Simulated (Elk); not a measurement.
# Which kernel shows the exciton? All-electron spectra of BaO (Fm-3m), part 2 of 2

Can a cheap TDDFT kernel stand in for the Bethe-Salpeter equation in BaO (Fm-3m)?

Elk 11.2.3 (patched build); PBE with a scissors shift, linear response and BSE, all-electron APW+lo. Known limits of the many-body steps: not at the basis limit; coarse k mesh; bindings not settled in the k mesh.

So far. Step 8 (Adiabatic LDA kernel): ε(0) = 3.76, tallest peak 6.75 at 9.14 eV. Step 10 (BSE): ε(0) = 2.69, tallest peak 6.20 at 6.37 eV; lowest state 2.630 eV.

The database entry behind the starting cell differs from later determinations by our own check (about 0.7 % short), so it need not match the best structure at ambient conditions.

## 11. BSE, triplet (no exchange term)

Level of this step: Bethe-Salpeter equation on PBE with a scissors shift, all-electron APW+lo (Elk).

elk.in reads:

```
tasks
  185
  186
  187

xctype
  20

rgkmax
  8.5

gmaxvr
  18.0

lmaxapw
  10

lmaxo
  8

nxlo
  2

lorbcnd
  .true.

autolinengy
  .true.

tshift
  .false.

ngridk
  4 4 4

vkloff
  0.05 0.15 0.25

nempty
  10

swidth
  0.00551

scissor
  0.04670

gmaxrf
  2.5

wplot
  244 100 0
  0.0 0.4501

optcomp
  1 1
  2 2
  3 3

nvbse
  3

ncbse
  3

hxbse
  .false.

sppath
  './'

avec
  -0.0000000000 5.1967468427 5.1967468427
  5.1967468427 -0.0000000000 5.1967468427
  5.1967468427 5.1967468427 -0.0000000000

atoms
  2
  'Ba.in'
  1
  0.0000000000 0.0000000000 0.0000000000
  'O.in'
  1
  0.5000000000 0.5000000000 0.5000000000
```

Launch:

```console
OMP_NUM_THREADS=4 elk > log
```

Numbers of over 12 decimals in the logs are rounded to 6 here.

Output:

```text
┌─────────────────────────────────┐
│ Elk code version 11.2.3 started │
└─────────────────────────────────┘

Info(readinput): the functional depends on the density's gradient
 muffin-tin radial points multiplied by    2.00000
 (not where nrmtscf is given)

┌────────────────────┐
│ Current task : 185 │
└────────────────────┘

Info(writehmlbse): setting up BSE Hamiltonian matrix
Info(hmldbse): 1 of 64 k-points
Info(hmldbse): 3 of 64 k-points
[... further progress lines ...]

Info(writehmlbse): BSE Hamiltonian matrix written to HMLBSE.OUT

┌────────────────────┐
│ Current task : 186 │
└────────────────────┘
Info(writeevbse): diagonalising the BSE Hamiltonian matrix

Info(writeevbse):
 BSE eigenvectors and eigenvalues written to EVBSE.OUT
 BSE eigenvalues written to EIGVAL_BSE.OUT

┌────────────────────┐
│ Current task : 187 │
└────────────────────┘

Info(dielectric_bse):
 dielectric tensor written to EPSILON_BSE_ij.OUT
 for components
  i = 1, j = 1
  i = 2, j = 2
  i = 3, j = 3

┌──────────────────┐
│ Elk code stopped │
└──────────────────┘
```

The job ended after 26 s (4 threads of Arm Neoverse V2, shared host; peak memory 0.15 GiB).

The lowest triplet lies at 2.617 eV; without spin-orbit coupling triplets are dark, so no spectrum is read.

## 12. BSE, no direct term

Edit elk.in of step 11 so:

```diff
@@ -65,3 +65,3 @@
 
-hxbse
+hdbse
   .false.
```

Launch:

```console
OMP_NUM_THREADS=4 elk > log
```

Output:

```text
┌─────────────────────────────────┐
│ Elk code version 11.2.3 started │
└─────────────────────────────────┘

Info(readinput): the functional depends on the density's gradient
 muffin-tin radial points multiplied by    2.00000
 (not where nrmtscf is given)

┌────────────────────┐
│ Current task : 185 │
└────────────────────┘

Info(writehmlbse): setting up BSE Hamiltonian matrix
Info(hmlxbse): 1 of 64 k-points
Info(hmlxbse): 3 of 64 k-points
[... further progress lines ...]

Info(writehmlbse): BSE Hamiltonian matrix written to HMLBSE.OUT

┌────────────────────┐
│ Current task : 186 │
└────────────────────┘
Info(writeevbse): diagonalising the BSE Hamiltonian matrix

Info(writeevbse):
 BSE eigenvectors and eigenvalues written to EVBSE.OUT
 BSE eigenvalues written to EIGVAL_BSE.OUT

┌────────────────────┐
│ Current task : 187 │
└────────────────────┘

Info(dielectric_bse):
 dielectric tensor written to EPSILON_BSE_ij.OUT
 for components
  i = 1, j = 1
  i = 2, j = 2
  i = 3, j = 3

┌──────────────────┐
│ Elk code stopped │
└──────────────────┘
```

Run time: 11 s. Hardware: 4 threads; peak memory 0.16 GiB; 52 s of CPU time.

ε(0) = 2.32, tallest peak 5.11 at 8.68 eV; lowest state 3.378 eV.

## 13. BSE, fewer transitions

Edit elk.in of step 12 so:

```diff
@@ -60,9 +60,6 @@
 nvbse
-  3
+  2
 
 ncbse
-  3
-
-hdbse
-  .false.
+  2
```

Launch:

```console
OMP_NUM_THREADS=4 elk > log
```

Output:

```text
┌─────────────────────────────────┐
│ Elk code version 11.2.3 started │
└─────────────────────────────────┘

Info(readinput): the functional depends on the density's gradient
 muffin-tin radial points multiplied by    2.00000
 (not where nrmtscf is given)

┌────────────────────┐
│ Current task : 185 │
└────────────────────┘

Info(writehmlbse): setting up BSE Hamiltonian matrix
Info(hmlxbse): 1 of 64 k-points
Info(hmlxbse): 2 of 64 k-points
[... further progress lines ...]

Info(writehmlbse): BSE Hamiltonian matrix written to HMLBSE.OUT

┌────────────────────┐
│ Current task : 186 │
└────────────────────┘
Info(writeevbse): diagonalising the BSE Hamiltonian matrix

Info(writeevbse):
 BSE eigenvectors and eigenvalues written to EVBSE.OUT
 BSE eigenvalues written to EIGVAL_BSE.OUT

┌────────────────────┐
│ Current task : 187 │
└────────────────────┘

Info(dielectric_bse):
 dielectric tensor written to EPSILON_BSE_ij.OUT
 for components
  i = 1, j = 1
  i = 2, j = 2
  i = 3, j = 3

┌──────────────────┐
│ Elk code stopped │
└──────────────────┘
```

Run time: 26 s. Hardware: 4 threads; peak memory 0.15 GiB; 1.8 min of CPU time.

ε(0) = 1.77, tallest peak 3.63 at 6.43 eV; lowest state 2.639 eV.

## 14. BSE, beyond Tamm-Dancoff

Edit elk.in of step 13 so:

```diff
@@ -60,6 +60,9 @@
 nvbse
-  2
+  3
 
 ncbse
-  2
+  3
+
+bsefull
+  .true.
```

Launch:

```console
OMP_NUM_THREADS=4 elk > log
```

Output:

```text
┌─────────────────────────────────┐
│ Elk code version 11.2.3 started │
└─────────────────────────────────┘

Info(readinput): the functional depends on the density's gradient
 muffin-tin radial points multiplied by    2.00000
 (not where nrmtscf is given)

┌────────────────────┐
│ Current task : 185 │
└────────────────────┘

Info(writehmlbse): setting up BSE Hamiltonian matrix
Info(hmlxbse): 1 of 64 k-points
Info(hmlxbse): 3 of 64 k-points
[... further progress lines ...]

Info(writehmlbse): BSE Hamiltonian matrix written to HMLBSE.OUT

┌────────────────────┐
│ Current task : 186 │
└────────────────────┘
Info(writeevbse): diagonalising the BSE Hamiltonian matrix

Info(writeevbse):
 BSE eigenvectors and eigenvalues written to EVBSE.OUT
 BSE eigenvalues written to EIGVAL_BSE.OUT

┌────────────────────┐
│ Current task : 187 │
└────────────────────┘

Info(dielectric_bse):
 dielectric tensor written to EPSILON_BSE_ij.OUT
 for components
  i = 1, j = 1
  i = 2, j = 2
  i = 3, j = 3

┌──────────────────┐
│ Elk code stopped │
└──────────────────┘
```

Elapsed: 57 s, on 4 threads; peak memory 0.18 GiB.

ε(0) = 2.69, tallest peak 6.22 at 6.37 eV; lowest state 2.630 eV.

## 15. BSE, another G cutoff than the screening file's

Edit elk.in of step 14 so:

```diff
@@ -48,3 +48,3 @@
 gmaxrf
-  2.5
+  3.5
 
@@ -64,5 +64,2 @@
   3
-
-bsefull
-  .true.
```

Launch:

```console
OMP_NUM_THREADS=4 elk > log
```

Output:

```text
┌─────────────────────────────────┐
│ Elk code version 11.2.3 started │
└─────────────────────────────────┘

Info(readinput): the functional depends on the density's gradient
 muffin-tin radial points multiplied by    2.00000
 (not where nrmtscf is given)

┌────────────────────┐
│ Current task : 185 │
└────────────────────┘

Info(writehmlbse): setting up BSE Hamiltonian matrix
Info(hmlxbse): 1 of 64 k-points
Info(hmlxbse): 2 of 64 k-points
[... further progress lines ...]

Error(getcfgq): differing ng for q-point 1
 current : 181
 file    : 65
 in file EPSINV.OUT
```

Run time: 9.6 s. Hardware: 4 threads; peak memory 0.16 GiB.

The run stopped with an error after 9.6 s.

The program's words: Error(getcfgq): differing ng for q-point 1 in file EPSINV.OUT

The fault put into this input: another G cutoff than the screening file's.

## 16. The spectra together

All on the shifted 4×4×4 mesh, broadened by 0.15 eV. Times are wall times on 4 threads of Arm Neoverse V2, shared host, good to a factor of about two. BSE times leave out the screening step.

| level | ε(0) | tallest peak (eV) | height | lowest state (eV) | binding (eV) | time |
| --- | --- | --- | --- | --- | --- | --- |
| independent particles | 3.93 | 9.14 | 6.86 | - | - | 2 s |
| RPA with local fields | 3.61 | 9.14 | 6.51 | - | - | 4.8 s |
| bootstrap kernel | 4.22 | 7.28 | 8.19 | - | - | 4.8 s |
| adiabatic LDA kernel | 3.76 | 9.14 | 6.75 | - | - | 6.1 s |
| BSE | 2.69 | 6.37 | 6.20 | 2.630 | 0.747 | 35 s |
| BSE, triplet (no exchange term) | - | - | - | 2.617 | 0.760 | 26 s |
| BSE, no direct term | 2.32 | 8.68 | 5.11 | 3.378 | -0.001 | 11 s |
| BSE, fewer transitions | 1.77 | 6.43 | 3.63 | 2.639 | 0.738 | 26 s |
| BSE, beyond Tamm-Dancoff | 2.69 | 6.37 | 6.22 | 2.630 | 0.747 | 57 s |

## 17. Summary of results

- PBE gap: 1.98 eV
- TB09 gap: 3.25 eV (loop not fully converged; the shift rests on it)
- lowest exciton, BSE: 2.63 eV (not settled in the k mesh)
- kernel nearest to BSE: bootstrap kernel

Judged by the weight under ε₂ up to 1 eV above the direct gap, bootstrap kernel comes nearest to BSE (53 % of it); the others hold 33 % (independent particles), 33 % (adiabatic LDA kernel) and 31 % (RPA with local fields). BSE puts the lowest exciton at 2.63 eV, 0.75 eV under the least direct gap on this mesh; one mesh cell's Coulomb term is 0.82 eV, so the binding is not shown settled. Local fields lower ε(0) from 3.93 to 3.61. BSE gives 2.69 from its narrow window of bands, against 2.32 without the direct term. No kernel puts its tallest peak under the direct gap; smaller peaks under it are not judged by this test. The variant «triplet (no exchange term)» moves the lowest state by −0.014 eV. The variant «no direct term» moves the lowest state by +0.748 eV. The variant «fewer transitions» moves the lowest state by +0.009 eV. The variant «beyond Tamm-Dancoff» moves the lowest state by under 1 meV. The mesh is coarse, so peak shapes are jagged and only trends between levels carry over. The shifted mesh breaks the symmetry, so axes that should agree can differ.

[Paths, hosts, dates, memory and timing lines, banners, echoed tables and standing remarks are left out of the program output.]

[Logs are printed without paths, hosts, clocks, repeated set-up lines and the standing remarks that a program may print on its own settings, such as how far it seeks lower states.]

[Runs of the session that timed out or met a known fault of the program may be left out.]

[Hosts, paths, dates, database ids (printed as entryN), source tags and the programs' standing remarks are cut or masked in the printed files.]
